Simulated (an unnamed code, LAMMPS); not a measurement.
# A ladder of settings on free surface of aqueous Rb+ and triflate, 4.2 mol of salt per kg of water at 330 K (147 atoms)

One fixed geometry of free surface of aqueous Rb+ and triflate, 4.2 mol of salt per kg of water at 330 K (147 atoms) is solved on a ladder of settings.

Method: Kohn-Sham DFT, PBE+D4, PAW (set soft_2), plane waves, in the unnamed code.

## Step 1: Starting point

The cell holds 147 atoms: 49 O, 3 S, 3 C, 9 F, 80 H and 3 Rb. Its edges and angles: a = 10.727 Å, b = 10.727 Å, c = 26.243 Å, α = 90.0°, β = 90.0°, γ = 90.0°. 40 H2O, 3 Rb+, 3 triflate placed at random, at 1.44 g/cm³, as a film with 12 Å of vacuum; overlaps pushed apart, then 10 ps at 370 K with Joung-Cheatham ions (J. Phys. Chem. B 112, 9020 (2008)); MMFF94 bonds, angles, torsions, charges and radii (Halgren, J. Comput. Chem. 17, 490 (1996)) in harmonic and 12-6 forms; SPC/E water (Berendsen, Grigera and Straatsma, J. Phys. Chem. 91, 6269 (1987)). Snapshot after 20 ps at 330 K and fixed volume. Vacuum lies along c.

Limits known from the start: The network of contacts between molecules at the start is that of the classical potential that made the cell, and needn't be the one that DFT or experiment would give. The concentration wasn't checked against solubility and may exceed it. Sampling is at Γ alone, for a cell whose shortest periodic width is 11 Å.

## Step 2: The classical run that made the cell

A classical potential supplies the starting structure, since it reaches far longer times than DFT.

This step: classical MD, Joung-Cheatham ions (J. Phys. Chem. B 112, 9020 (2008)); MMFF94 bonds, angles, torsions, charges and radii (Halgren, J. Comput. Chem. 17, 490 (1996)) in harmonic and 12-6 forms; SPC/E water (Berendsen, Grigera and Straatsma, J. Phys. Chem. 91, 6269 (1987)) (LAMMPS 22 Jul 2025 - Update 4).

Input file in.lmp:

```
# free surface of aqueous Rb+ and triflate, 4.2 mol of salt per kg of water
units real
atom_style full
boundary p p p
bond_style harmonic
angle_style harmonic
dihedral_style opls
improper_style harmonic
special_bonds lj 0 0 0.5 coul 0 0 0.75
read_data data.lmp
neigh_modify delay 0 every 1 check yes one 4000
comm_modify cutoff 12.0
timestep 0.5
thermo_style custom step time temp pe press density
thermo_modify norm yes
# push overlapping molecules apart
pair_style soft 2.6
pair_coeff * * 0.0
variable a equal ramp(1,60)
fix ad all adapt 1 pair soft a * * v_a
velocity all create 370 753035 mom yes dist gaussian
fix lim all nve/limit 0.03
fix lan all langevin 370 370 50 753036 zero yes
thermo 1000
run 3000 post no
unfix ad
pair_style lj/cut/coul/long 9.0
pair_modify mix arithmetic
pair_coeff 1 1 0.0763 3.0960   # O
pair_coeff 2 2 0.2681 3.4180   # S
pair_coeff 3 3 0.0678 3.3680   # C
pair_coeff 4 4 0.0801 2.5590   # F
pair_coeff 5 5 0.1553 3.1660   # O
pair_coeff 6 6 0.0000 1.0000   # H
# [... 20 lines left out ...]
compute msd all msd com yes
thermo 5000
fix md all nvt temp 330 330 100
run 20000 post no
print "== T330: mean square displacement over the hold $(c_msd[4]:%.2f) A^2"
unfix md
uncompute msd
write_dump all custom T330.dump id type xs ys zs modify sort id
```

Run with:

```sh
lmp -in in.lmp -log none -nocite
```

Numbers of over 12 decimals in the logs are rounded to 6 here.

Output:

```text
LAMMPS (22 Jul 2025 - Update 4)
Reading data file ...
  orthogonal box = (0 0 0) to (10.72699 10.72699 26.24282)
  147 atoms
  orthogonal box = (0 0 0) to (10.72699 10.72699 26.24282)
  101 bonds
  76 angles
  27 dihedrals
WARNING: Bond/angle/dihedral extent > half of periodic box length
   Step          Time           Temp          PotEng         Press         Density
         0   0              370            0.34129474    -2307.5679      0.78316208
      1000   500            360.83154      0.62721142     5752.9436      0.78316208
      2000   1000           358.93326      0.6253394      8679.8726      0.78316208
      3000   1500           349.22836      0.62758582     3207.0002      0.78316208
WARNING: Bond/angle/dihedral extent > half of periodic box length
PPPM initialization ...
WARNING: System is not charge neutral, net charge = -0.0003
  G vector (1/distance) = 0.30817042
  grid = 8 8 15
  estimated relative force accuracy = 4.0268976e-05
WARNING: Bond/angle/dihedral extent > half of periodic box length
   Step          Time           Temp          PotEng         Press         Density
      3000   1500           349.22836      3.1884646      8257.4067      0.78316208
[... 17 lines left out ...]
WARNING: Bond/angle/dihedral extent > half of periodic box length
   Step          Time           Temp          PotEng         Press         Density
      2000   1000           535.37626     -1.9494976     -7094.3844      0.78316208
[... 5 lines left out ...]
WARNING: Bond/angle/dihedral extent > half of periodic box length
WARNING: Bond/angle/dihedral extent > half of periodic box length
   Step          Time           Temp          PotEng         Press         Density
[... 4 lines left out ...]
WARNING: Bond/angle/dihedral extent > half of periodic box length
WARNING: Bond/angle/dihedral extent > half of periodic box length
   Step          Time           Temp          PotEng         Press         Density
[... 2 lines left out ...]
     25000   24000          320.90865     -2.0940199     -512.06664      0.78316208
     30000   29000          316.26851     -2.0802742     -966.59816      0.78316208
     35000   34000          312.63816     -2.0315939     -2225.638       0.78316208
     37000   36000          311.52404     -2.0210479     -1281.3937      0.78316208
WARNING: Bond/angle/dihedral extent > half of periodic box length
== T330: mean square displacement over the hold 26.03 A^2
```

The input also reads data.lmp (atoms, bonds and types; not printed here).

## Step 3: Plane-wave single point

The first run fixes the reference, at a cutoff of 420 eV.

Input file input.yaml:

```yaml
crystal:
  lattice:
    - [10.72699, 0.0, 0.0]
    - [0.0, 10.72699, 0.0]
    - [0.0, 0.0, 26.24282]
  atoms:
    - { symbol: O, position: [0.16529, 0.98753, 0.672] }
    - { symbol: S, position: [0.17146, 0.84707, 0.67179] }
    - { symbol: O, position: [0.28774, 0.78379, 0.65397] }
    - { symbol: O, position: [0.05619, 0.80526, 0.64615] }
    - { symbol: C, position: [0.15961, 0.80416, 0.7438] }
    - { symbol: F, position: [0.22825, 0.69942, 0.75368] }
    - { symbol: F, position: [0.19308, 0.89324, 0.77842] }
    - { symbol: F, position: [0.03799, 0.76264, 0.7542] }
    - { symbol: O, position: [0.39967, 0.84801, 0.34334] }
    - { symbol: S, position: [0.32934, 0.7577, 0.31332] }
    - { symbol: O, position: [0.1952, 0.77668, 0.31942] }
    - { symbol: O, position: [0.36373, 0.6303, 0.32342] }
    - { symbol: C, position: [0.37254, 0.79055, 0.24738] }
    - { symbol: F, position: [0.4919, 0.74959, 0.24095] }
    - { symbol: F, position: [0.29388, 0.72738, 0.21697] }
    - { symbol: F, position: [0.36887, 0.91661, 0.23142] }
    - { symbol: O, position: [0.64706, 0.4524, 0.5008] }
    - { symbol: S, position: [0.62382, 0.58278, 0.50855] }
    - { symbol: O, position: [0.54913, 0.61332, 0.55326] }
    - { symbol: O, position: [0.56849, 0.63691, 0.46387] }
    - { symbol: C, position: [0.78129, 0.65485, 0.5119] }
    - { symbol: F, position: [0.85271, 0.59592, 0.54696] }
    - { symbol: F, position: [0.84569, 0.66138, 0.46631] }
    - { symbol: F, position: [0.78264, 0.77757, 0.52735] }
    - { symbol: O, position: [0.90358, 0.29174, 0.61828] }
    - { symbol: H, position: [0.93076, 0.2026, 0.61938] }
    - { symbol: H, position: [0.91301, 0.32966, 0.65288] }
    - { symbol: O, position: [0.86059, 0.35272, 0.51594] }
    - { symbol: H, position: [0.78073, 0.38062, 0.49993] }
    - { symbol: H, position: [0.84845, 0.34321, 0.55352] }
    - { symbol: O, position: [0.22432, 0.1895, 0.29095] }
    - { symbol: H, position: [0.17761, 0.11218, 0.30037] }
    [... 109 atom lines left out ...]
    - { symbol: O, position: [0.6955, 0.19197, 0.68402] }
    - { symbol: H, position: [0.76079, 0.22657, 0.70725] }
    - { symbol: H, position: [0.69296, 0.24207, 0.6519] }
    - { symbol: Rb, position: [0.85801, 0.18141, 0.39126] }
    - { symbol: Rb, position: [0.5318, 0.78911, 0.63325] }
    - { symbol: Rb, position: [0.10794, 0.45678, 0.57519] }
kpoints:
  mp_grid: { grid: [1, 1, 1] }
hamiltonian:
  xc: pbe
  dispersion: d4
scf:
  occupations: { method: fixed }
output:
  forces: true
  populations: true
  dos:
    method: { smearing: { sigma: 0.1 } }
    de: 0.1
    projected: { site_lists: { C: [C], F: [F], H: [H], O: [O], Rb: [Rb] } }
  eigenvalues: true
  write_density: true
  write_potential: true
  volumetric_format: npy
  elf: true
```

Run with:

```sh
dft run input.yaml --threads 8 --pin off --max-ram 15872MiB --backend cpu --events-out ev --progress --plain --runs-dir out
```

Output:

```text
Engine: dft, x86_64-unknown-linux-gnu
Pseudopotentials: kind: paw
Pseudopotential: O, paw, valence charge 6, recommended cutoff 420 eV (normal), O.paw
Pseudopotential: S, paw, valence charge 6, recommended cutoff 420 eV (normal), S.paw
Pseudopotential: C, paw, valence charge 4, recommended cutoff 420 eV (normal), C.paw
Pseudopotential: F, paw, valence charge 7, recommended cutoff 420 eV (normal), F.paw
Pseudopotential: H, paw, valence charge 1, recommended cutoff 420 eV (normal), H.paw
Pseudopotential: Rb, paw, valence charge 9, recommended cutoff 420 eV (normal), Rb.paw
[... 5 lines on functional and potentials left out ...]
Crystal: 147 atoms, lattice volume = 3019.717 Å³
Basis set: ecut = 420 eV, 59019 PW (Γ), exchange–correlation on 144×144×360 points (8 copies of the dense FFT grid, shifted against one another)
Bands: 394, of which v1, the nominal top of the filled ones, is band 247 counted from 1 (246 counted from 0)
Symmetry: 1 space group operations
Space group: P1 (ITA 1), of the structure as read, at distance tolerance 1.4e-4 Å
k-points: 1
[... 13 lines on functional and potentials left out ...]
Initial density: superposition of atomic densities (neutral atoms: chi_scale 0, normalization atom), corrected by the library's trained network
Initial wavefunctions: pseudopotential atomic-orbital guess
Functional: x = pbe(κ = 0.804, μ = 0.219515), c = pbe(β = 0.066725)
SCF iter   1: F=—  HF=-49623.230646 eV  |F-HF|=—  |Δ(HF+E_count)|=         —  Δρ=3.08e-3  dr2=5.77e-1  ethr=1.77e-3  ⟨swp⟩=5.0  Hψ=1540  notcnv=0  defer=145
preconditioner: auto → Resta (q_TF=auto, 2.018 Å⁻¹)  ε∞=1.8  [insulator: Δε(μ)=4.351 eV  Ē_g=16.080 eV  n_scr=428 (ndim 8)  ℏωp=14.6 eV  f_vac=0.552  ε∞_Penn≈1.8  vacuum switching on, ρ_ref=1.9e-2 e/Å³]
SCF iter   2: F=—  HF=-49623.009007 eV  |F-HF|=—  |Δ(HF+E_count)|=   2.22e-1  Δρ=1.81e-3  dr2=8.03e-2  ethr=1.17e-4  ⟨swp⟩=3.0  Hψ=650  notcnv=0  defer=145
SCF iter   3: F=—  HF=-49622.984476 eV  |F-HF|=—  |Δ(HF+E_count)|=   2.45e-2  Δρ=8.37e-4  dr2=1.87e-2  ethr=1.63e-5  ⟨swp⟩=3.0  Hψ=506  notcnv=0  defer=145
SCF iter   4: F=—  HF=-49622.980371 eV  |F-HF|=—  |Δ(HF+E_count)|=   4.11e-3  Δρ=3.55e-4  dr2=3.02e-3  ethr=3.79e-6  ⟨swp⟩=3.0  Hψ=564  notcnv=0  defer=145
SCF iter   5: F=—  HF=-49622.980227 eV  |F-HF|=—  |Δ(HF+E_count)|=   1.44e-4  Δρ=1.52e-4  dr2=5.36e-4  ethr=6.11e-7  ⟨swp⟩=2.0  Hψ=694  notcnv=0  defer=145
SCF iter   6: F=—  HF=-49622.980172 eV  |F-HF|=—  |Δ(HF+E_count)|=   5.54e-5  Δρ=4.30e-5  dr2=3.41e-5  ethr=1.09e-7  ⟨swp⟩=2.0  Hψ=480  notcnv=0  defer=143
SCF iter   7: F=—  HF=-49622.981269 eV  |F-HF|=—  |Δ(HF+E_count)|=   1.10e-3  Δρ=1.65e-5  dr2=5.12e-6  ethr=6.90e-9  ⟨swp⟩=2.0  Hψ=492  notcnv=0  defer=140
SCF iter   8: F=—  HF=-49622.981271 eV  |F-HF|=—  |Δ(HF+E_count)|=   1.53e-6  Δρ=4.71e-6  dr2=3.45e-7  ethr=1.04e-9  ⟨swp⟩=2.0  Hψ=485  notcnv=0  defer=140
SCF iter   9: F=-49622.981271 eV  HF=-49622.981271 eV  |F-HF|=7.48e-9  |Δ(HF+E_count)|=   3.86e-7  Δρ=1.85e-6  dr2=6.81e-8  ethr=2.02e-11  ⟨swp⟩=27.0  Hψ=4363  notcnv=0
WARN: dispersion: an atom stands within reach of a switch of its C6 between two reference coordination numbers of its element: through that C6 alone, e_disp changes by 0.025 eV or more while the distances to its neighbours run over a stretch of 0.05 Å that contains this geometry (sites counted from 0 in the run's list of atoms or, [...]
SCF 1 converged in 9 iterations: F = -49622.981271 eV  dr2 = 6.81e-8
  greatest PAW one-centre occupation: 0.973 electrons in one spin orbital (limit 2), on the Rb atom at site 145 (counted from 0), in its partial waves of l = 0
WARN: The output density's exchange-correlation potential varies sharply where the density is thin. Do not read a vacuum level from v_tot or v_xc, or from such a field of the output density. On a cell that repeats whose density bears no net charge and no dipole along the vacuum's axis use v_es (v_loc + v_h of the components); [...]
SCF converged after 9 iterations
Free energy (F): -49622.981271 eV
Harris-Foulkes:  -49622.981271 eV  (|F-HF|=7.48e-9)
Internal energy: -49622.981271 eV  (E = F + TS)
E sigma→0 (E₀):  -49622.981271 eV
Fermi energy:    -3.404925 eV
--- Per-component energies (eV) ---
  E_band       = -5838.585797
  E_kinetic    = 12713.138433
  E_local      = -251803.897783  (includes V_loc(G=0)·N_el)
  E_nonlocal   = 3825.453414
  E_hartree    = 119626.364578
  E_xc         = -5838.118096
  E_vxc        = -7257.901529  (∫ρ·V_xc dr)
  E_paw        = -19566.458465  (= ΣΔE_a)
  E_vpaw       = -2568.174084  (= ΣTr[D̂ρ^β])
  E_aug_tail   = 0.047175  (compensation charges beyond the density's cutoff)
  E_ewald      = 91426.393094
  E_disp       = -5.903622  (pairwise vdW)
  E_smearing   = -0.000000  (= −TS)
  E_closure    = 0.000000  (closes the sum)
  Σ components = -49622.981271   (vs F -49622.981271, Δ=0.00e0)
--- Forces (eV/Å), atoms counted from 1 ---
  atom   1  O      0.92159550    -1.94452852     0.00386381
  atom   2  S      0.14400015     1.82661664    -0.67763041
  atom   3  O     -1.68538475     1.17558574     1.08308039
  atom   4  O      0.57114211    -0.66432864     1.36724018
  atom   5  C     -1.21203282    -1.50329868     1.44957853
  atom   6  F      0.47859389     1.50221772    -0.04899963
  atom   7  F     -0.48842180    -0.84437024    -1.49104701
  atom   8  F      1.25330138     1.32099042    -0.45455854
  atom   9  O      0.78922276     0.65522372    -0.15341506
  atom  10  S     -1.01214111     1.10343166     1.49996469
  atom  11  O      0.07846265     0.03888159    -0.97226416
  atom  12  O      0.18027079    -1.10859562    -0.78561822
  atom  13  C      0.62694853     0.94491681    -1.96743205
  atom  14  F     -0.90579546     0.34443064    -0.03224644
[...]
atom 146  Rb     0.54263229     0.35071253     0.26663751
  atom 147  Rb    -0.22233375    -0.37922160    -0.29218162
  max |Σ_I F_I| component: 1.64e-4 eV/Å
--- Band table (eV) ---
  k-point 0: bands = ["-31.3148", "-30.8725", "-30.7079", "-29.0792", [... 378 levels ...], "7.4013", "7.4618", "7.4806", "7.4932", "7.5102", "7.5611", "7.5866", "7.6109", "7.6264", "7.6739", "7.6790", "7.7228"]
--- Löwdin populations: 147 sites ---
  site symbol       q [e]
     0      O      6.7093
     1      S      3.7944
     2      O      6.7178
[...]
146     Rb      8.1498
  spilling = 0.011785 (of n_electrons = 494.000000)
```

It took 15 s on 8 threads of Intel Xeon 6975P-C (Granite Rapids), shared host; peak memory 3.7 GiB.

The program notes that the dispersion model switches parameters near this geometry and the exchange-correlation potential is rough where the density is thin.

The run gave:

* free energy: -49622.9813 eV
* free energy per atom: -337.5713 eV/atom
* SCF cycles: 9
* r.m.s. force component: 0.6974 eV/Å
* longest force: 3.13 eV/Å
* Fermi energy: -3.405 eV
* gap (highest filled to lowest empty level): 4.362 eV
* spilling of the projection: 0.01179

The r.m.s. force component of 0.70 eV/Å sets the scale for the differences below.

(Continued in part 2 of 3.)

[Logs are printed without paths, hosts, clocks, repeated set-up lines and the standing remarks that a program may print on its own settings, such as how far it seeks lower states.]

[Hosts, paths, dates, database ids (printed as entryN), source tags and the programs' standing remarks are cut or masked in the printed files.]

[The MMFF94 radii named for the starting cell were scaled by 0.96; in molecules described by MMFF94, hydrogen bound to N, O or S took a small fixed 12-6 site in their place.]
